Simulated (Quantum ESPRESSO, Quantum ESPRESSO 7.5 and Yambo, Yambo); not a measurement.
## SnTe (Fm-3m): a self-consistent loop beyond G0W0, cycle by cycle

Wanted: G0W0 and self-consistent gaps of SnTe (Fm-3m).

Main program and level: Quantum ESPRESSO 7.5 and Yambo 5.3.0; PBE and many-body steps on it, plane waves.

The database entry behind the starting cell differs from later determinations by our own check (about 0.3 % short), so it need not match the best structure at ambient conditions.

### Step 1. The structure

Symmetry: Fm-3m, No. 225, cubic system. The conventional cell has a = 6.302 Å, b = 6.302 Å, c = 6.302 Å, α = 90.00°, β = 90.00°, γ = 90.00°. Nearest to Sn lie 6 Te at 3.15 Å. Nearest to Te lie 6 Sn at 3.15 Å. Farther neighbours and most contacts between anions are not listed.

Structure file:

```cif
data_structure
_symmetry_space_group_name_H-M 'P 1'
_symmetry_Int_Tables_number 1
_cell_length_a 4.4560
_cell_length_b 4.4560
_cell_length_c 4.4560
_cell_angle_alpha 60.000
_cell_angle_beta 60.000
_cell_angle_gamma 60.000
_cell_volume 62.56
loop_
_atom_site_label
_atom_site_type_symbol
_atom_site_fract_x
_atom_site_fract_y
_atom_site_fract_z
_atom_site_occupancy
Sn1 Sn 0.00000 0.00000 0.00000 1
Te2 Te 0.50000 0.50000 0.50000 1
```

The cell and positions come from the Crystallography Open Database and are kept as given unless a step says otherwise. Spin-orbit coupling is left out unless a step names it.

### Step 2. Empty states on the mesh, 4×4×4 mesh, 115 bands

This step: Quantum ESPRESSO 7.5; DFT, PBE, plane waves, norm-conserving pseudopotentials.

The sums over transitions need many empty states on a uniform mesh; this step solves for them.

File pw.in:

```
&control
  calculation = 'nscf'
  prefix = 'x'
  outdir = 'o'
  pseudo_dir = 'pseudo'
/
&system
  ibrav = 0
  nat = 2
  ntyp = 2
  ecutwfc = 88.0
  nbnd = 115
  force_symmorphic = .true.
/
&electrons
  conv_thr = 1e-9
  electron_maxstep = 80
  diago_full_acc = .true.
  diago_thr_init = 5e-6
/
ATOMIC_SPECIES
  Sn 118.71 Sn.upf
  Te 127.6 Te.upf
CELL_PARAMETERS angstrom
  0.0000000000 3.1508500000 3.1508500000
  3.1508500000 -0.0000000000 3.1508500000
  3.1508500000 3.1508500000 -0.0000000000
ATOMIC_POSITIONS crystal
  Sn 0.0000000000 0.0000000000 0.0000000000
  Te 0.5000000000 0.5000000000 0.5000000000
K_POINTS automatic
  4 4 4 0 0 0
```

Started as:

```sh
$ OMP_NUM_THREADS=1 mpirun -n 4 pw.x -nk 4 -in pw.in > pw.out
```

The program printed:

```text
Program PWSCF v.7.5 starts

     This program is part of the open-source Quantum ESPRESSO suite
     for quantum simulation of materials; please cite
         "P. Giannozzi et al., J. Phys.:Condens. Matter 21 395502 (2009);
         "P. Giannozzi et al., J. Phys.:Condens. Matter 29 465901 (2017);
         "P. Giannozzi et al., J. Chem. Phys. 152 154105 (2020);
     in publications or presentations arising from this work. More details at

     Atomic positions and unit cell read from directory:
     o/x.save/

     Message from routine setup:
[...]
52.3590  52.6671  54.3267  54.3267  54.7919  54.9574  54.9574  55.9153
     [... 3 further rows ...]
    71.0876  71.6429  72.4504  72.4504  73.1475  73.1475  74.4524  74.4525
    75.5684  76.2206  76.2206

          k = 0.3536 0.0000 0.0000 (  5862 PWs)   bands (ev):

     [... further k-points ...]

     highest occupied, lowest unoccupied level (ev):    11.4833   11.5768

     XML data file, pseudopotentials, collected wavefunctions

=------------------------------------------------------------------------------=
   JOB DONE.
=------------------------------------------------------------------------------=
```

Run time: 14 s. Hardware: 4 MPI ranks of Intel Xeon 6975P-C (Granite Rapids), shared host; peak memory 0.5 GiB.

This step gave:

| Property | Result |
| --- | --- |
| gap | 0.09347 eV |
| k of the valence top | 0, 0, -0.5 |
| k of the conduction bottom | 0, 0, -0.5 |
| least direct gap | 0.09347 eV |
| k points computed | 8 |
| lowest point of the top converged band, above the valence top | 62.3336 eV |

On this mesh the gap is 0.093 eV.

The density comes from a self-consistent run that is not shown.

### Step 3. Conversion and set-up

This step: Yambo 5.3.0; conversion and set-up on PBE, plane waves, norm-conserving pseudopotentials.

The states are converted to the many-body program's format and the q mesh is built.

Started as:

```sh
$ (cd o/x.save; p2y > p2y.log; mv SAVE ../..); yambo > setup.log
```

The program printed:

```text
 Yambo, version 5.3.0

 [02] CORE Variables Setup
 =========================

  [02.01] Unit cells
  ==================

  Cell kind             :  FCC
  Atoms in the cell     :  Sn  Te
  number of Sn atoms    :  1
  number of Te atoms    :  1

  List of atomic masses
  Mass of Sn    :  118.7100
  Mass of Te    :  127.6000

  List of atomic coordinates    : [cc]
  Sn1       :  0.000000  0.000000  0.000000  order 1
  Te1       :  5.954244  5.954244  5.954244  order 2

  Alat factors          :  5.954244  5.954244  5.954244 [a.u.]
  Direct lattice volume :  422.1918 [a.u.]
[...]
==========================================

 IBZ Q-points                                      :   8
 BZ  Q-points                                      :   64

 K/Q-points units:
 rlu = crystal or reduced units; cc = cartesian coordinates; iku = interal k-units

 Q [1]          [rlu]:  0.000000  0.000000  0.000000
 Q [2]          [rlu]:  0.78548E-18  0.78548E-18  0.25000
 Q [3]          [rlu]: -0.15710E-17 -0.15710E-17 -0.50000
[...]
Q [7]          [rlu]:  0.49919E-17 -0.50000     -0.50000
 Q [8]          [rlu]:  0.250000 -0.500000 -0.250000

  [03.01] X indexes
  =================

   [03.01.01] Sigma indexes
   ========================

 [06] Game Over & Game summary
```

### Step 4. G0W0

Now the one-shot GW correction: screening in the RPA, then the self-energy of the levels asked for.

This step: G0W0 on PBE, plane waves, norm-conserving pseudopotentials.

File gw1.in:

```
HF_and_locXC
gw0
dyson
ppa
em1d
rim_cut
RandQpts= 1000000
RandGvec= 1 RL
EXXRLvcs= 88 Ry
VXCRLvcs= 352 Ry
Chimod= "HARTREE"
% BndsRnXp
 1 | 115 |
%
NGsBlkXp= 11 Ry
% LongDrXp
 1 | 1 | 1 |
%
% GbndRnge
 1 | 115 |
%
DysSolver= "n"
ExtendOut
PPAPntXp= 27.21138 eV
% QPkrange
 3 | 3 | 22 | 25 |
 1 | 1 | 22 | 25 |
%
```

Started as:

```sh
$ OMP_NUM_THREADS=1 mpirun -n 4 yambo -F gw1.in -J gw1 -C gw1 > gw1.log
```

The program printed:

```text
 Yambo, version 5.3.0

 [02] CORE Variables Setup
 =========================

  [... cell, symmetries and grids as in the set-up ...]

  [02.05] Energies & Occupations
  ==============================

  [X] === General ===
  [X] Electronic Temperature                        :  0.000000  0.000000 [eV K]
  [X] Bosonic    Temperature                        :  0.000000  0.000000 [eV K]
  [X] Finite Temperature mode                       : no
  [X] El. density                                   :  0.73527E+24 [cm-3]
  [X] Fermi Level                                   :  11.48335 [eV]

  [X] === Gaps and Widths ===
  [X] Conduction Band Min                           :  0.093469 [eV]
  [X] Valence Band Max                              :  0.000000 [eV]
  [X] Filled Bands                                  :  23
  [X] Empty Bands                                   :   24  115
  [X] Direct Gap                                    :  0.093469 [eV]
  [X] Direct Gap localized at k                     :  3
  [X] Indirect Gap                                  :  0.093469 [eV]
  [X] Indirect Gap between kpts                     :  3  3
  [X] Last valence band width                       :  3.754438 [eV]
  [X] 1st conduction band width                     :  3.246796 [eV]

 [03] Transferred momenta grid and indexing
 ==========================================

 IBZ Q-points                                      :   8
 BZ  Q-points                                      :   64

 K/Q-points units:
 rlu = crystal or reduced units; cc = cartesian coordinates; iku = interal k-units

 Q [1]          [rlu]:  0.000000  0.000000  0.000000
 Q [2]          [rlu]:  0.78548E-18  0.78548E-18  0.25000
 Q [3]          [rlu]: -0.15710E-17 -0.15710E-17 -0.50000
 Q [4]          [rlu]: -0.24960E-17  0.25000      0.25000
 Q [5]          [rlu]:  0.73881E-16  0.25000      0.50000
 Q [6]          [rlu]: -0.15710E-17  0.25000     -0.25000
 Q [7]          [rlu]:  0.49919E-17 -0.50000     -0.50000
 Q [8]          [rlu]:  0.250000 -0.500000 -0.250000

 [04] Coloumb potential Random Integration (RIM)
 ===============================================

  [04.01] RIM initialization
  ==========================

  * Diagonal components only detected *

  8 x (sBL volume)        :  0.073441 [a.u.]
  sBZ random points       :  1000000
  Points outside the sBZ  :   7999624
  RL volume               :  0.587530 [a.u.]
  Integrated volume       :  0.587557 [a.u.]

  [04.02] RIM integrals
  =====================

  Gamma point sphere radius             :  0.075962 [a.u.]
  Points outside the sphere             :   799635
  [Int_sBZ(q=0) 1/q^2]*(Vol_sBZ)^(-1/3) =:  7.763403
                                 should be <:  7.795600

  Summary of Coulomb integrals for non-metallic bands |Q|[au] RIM/Bare

  Q [1] 0.100000E-4 0.995870 * Q [2] 0.228467 1.064105
  Q [4] 0.263811 1.062849 * Q [6] 0.373085 1.025499
  Q [5] 0.437481 1.018739 * Q [3] 0.456934 1.016476
  Q [7] 0.527622 1.013477 * Q [8] 0.589900 1.010478

 [05] Dipoles
 ============

  [05.01] Setup: observables and procedures
  =========================================

 [06] Dynamic Dielectric Matrix (PPA)
 ====================================

 [WR./gw1//ndb.pp]---------------------------------------------------------------
  Brillouin Zone Q/K grids (IBZ/BZ)                :    8   64    8   64
  RL vectors                                       :   7119 [WF]
  Coulomb cutoff potential                         : none
  Electronic Temperature                           :  0.000000 [K]
  Bosonic    Temperature                           :  0.000000 [K]
  PPA    diel. fun.  energies                      : Perdew, Burke & Ernzerhof(X)+Perdew, Burke & Ernzerhof(C)
  wavefunctions                                    : Perdew, Burke & Ernzerhof(X)+Perdew, Burke & Ernzerhof(C)
  Global Gauge                                     : length
  X matrix size                                    :  283
  X band range                                     :    1  115
  X e/h energy range                               : -1.000000 -1.000000 [eV]
  X Time ordering                                  : R
  X Hxc Kernel                                     : HARTREE
  X Drude frequency                                :  0.000000  0.000000
  X poles                                          :  100.0000 [o/o]
  RL vectors in the sum                            :   7119
  [r,Vnl] included                                 : yes
  Field direction                                  :  0.577350E-5  0.577350E-5  0.577350E-5
  BZ energy Double Grid                            : no
  BZ energy DbGd points                            : 0
  BZ Q point size factor                           : -1.000000
  X Optical Averaged directions                    : none

 [07] Local Exchange-Correlation + Non-Local Fock
 ================================================

 [VXC] Plane waves :   47183
 [EXS] Plane waves :   5985

 QP @ state[ 1 ] K range:  1  1
 QP @ state[ 1 ] b range:  22  25
 QP @ state[ 2 ] K range:  3  3
 QP @ state[ 2 ] b range:  22  25

 [xc] Functional : Perdew, Burke & Ernzerhof(X)+Perdew, Burke & Ernzerhof(C)
 [xc] LIBXC used to calculate xc functional
  PP Number of Atomic Species                      :  2
  NLCC RL compoments                               :   47183
  PP Number of Atomic Species                      :  2
  NLCC RL compoments                               :   47183

 [xc] E_xc :  -38.22812 [Ha]
      E_xc :  -76.45624 [Ry]

  Local XC kind (lXC) : Perdew, Burke & Ernzerhof(X)+Perdew, Burke & Ernzerhof(C)
  Non-Local XC kind (nlXC) : Hartree-Fock

  Corrections @ K [1] :  [eV]
 <22|nlXC|22> = -14.28394 -0.10358E-16 <22|lXC|22> = -12.44775  0.000000
 <23|nlXC|23> = -14.28384  0.51805E-17 <23|lXC|23> = -12.44776  0.37763E-15
 <24|nlXC|24> = -7.134390  0.14839E-17 <24|lXC|24> = -11.81317  0.000000
 <25|nlXC|25> = -7.134211  0.21447E-18 <25|lXC|25> = -11.81317  0.000000

  Corrections @ K [3] :  [eV]
 <22|nlXC|22> = -14.32089 -0.95075E-17 <22|lXC|22> = -12.65401  0.000000
 <23|nlXC|23> = -9.797146 -0.32823E-17 <23|lXC|23> = -10.69262  0.000000
 <24|nlXC|24> = -10.78871  0.11949E-16 <24|lXC|24> = -13.05654  0.000000
 <25|nlXC|25> = -7.839866  0.43831E-17 <25|lXC|25> = -10.89100  0.000000

 [08] Dyson equation: Newton solver
 ==================================

  [08.01] G0W0 (W PPA)
  ====================

  [  GW  ] Bands range     :    1  115
  [GW/PPA] G damping       :  0.100000 [eV]

  QP @ state[ 1 ] K range:  1  1
  QP @ state[ 1 ] b range:  22  25
  QP @ state[ 2 ] K range:  3  3
  QP @ state[ 2 ] b range:  22  25

   Sc/G bands                                       :    1  115
   Sc/G damping                                     :  0.100000 ev
   Sc bands terminator                              : no
   Sx RL components                                 :   5985

   QP @ state[ 1 ] K range                          :  1  1
   QP @ state[ 1 ] b range                          :  22  25
   QP @ state[ 2 ] K range                          :  3  3
   QP @ state[ 2 ] b range                          :  22  25
   GF energies kind                                 : Perdew, Burke & Ernzerhof(X)+Perdew, Burke & Ernzerhof(C)
   GF WF`s kind                                     : Perdew, Burke & Ernzerhof(X)+Perdew, Burke & Ernzerhof(C)
   Xs energies kind                                 : Perdew, Burke & Ernzerhof(X)+Perdew, Burke & Ernzerhof(C)
   Xs WF`s kind                                     : Perdew, Burke & Ernzerhof(X)+Perdew, Burke & Ernzerhof(C)

 [11] Game Over & Game summary
```

This step gave:

```yaml
g0w0_gap_on_the_points_computed: 0.1997 eV
starting_gap_on_the_mesh: 0.09347 eV
k_of_the_valence_top: 0, 0, -0.5
k_of_the_conduction_bottom: 0, 0, -0.5
least_direct_g0w0_gap_on_the_computed_points: 0.1997 eV
z_at_the_valence_top: 0.7920
z_at_the_conduction_bottom: 0.7863
```

The gap on the mesh goes from 0.09 eV to 0.20 eV, a correction of +0.11 eV.

(Continued in part 2 of 2.)

[Paths, hosts, dates, memory and timing lines, banners, echoed tables and standing remarks are left out of the program output.]

[Logs are printed without paths, hosts, clocks, repeated set-up lines and the standing remarks that a program may print on its own settings, such as how far it seeks lower states.]

[Runs of the session that timed out or met a known fault of the program may be left out.]

[Hosts, paths, dates, database ids (printed as entryN), source tags and the programs' standing remarks are cut or masked in the printed files.]
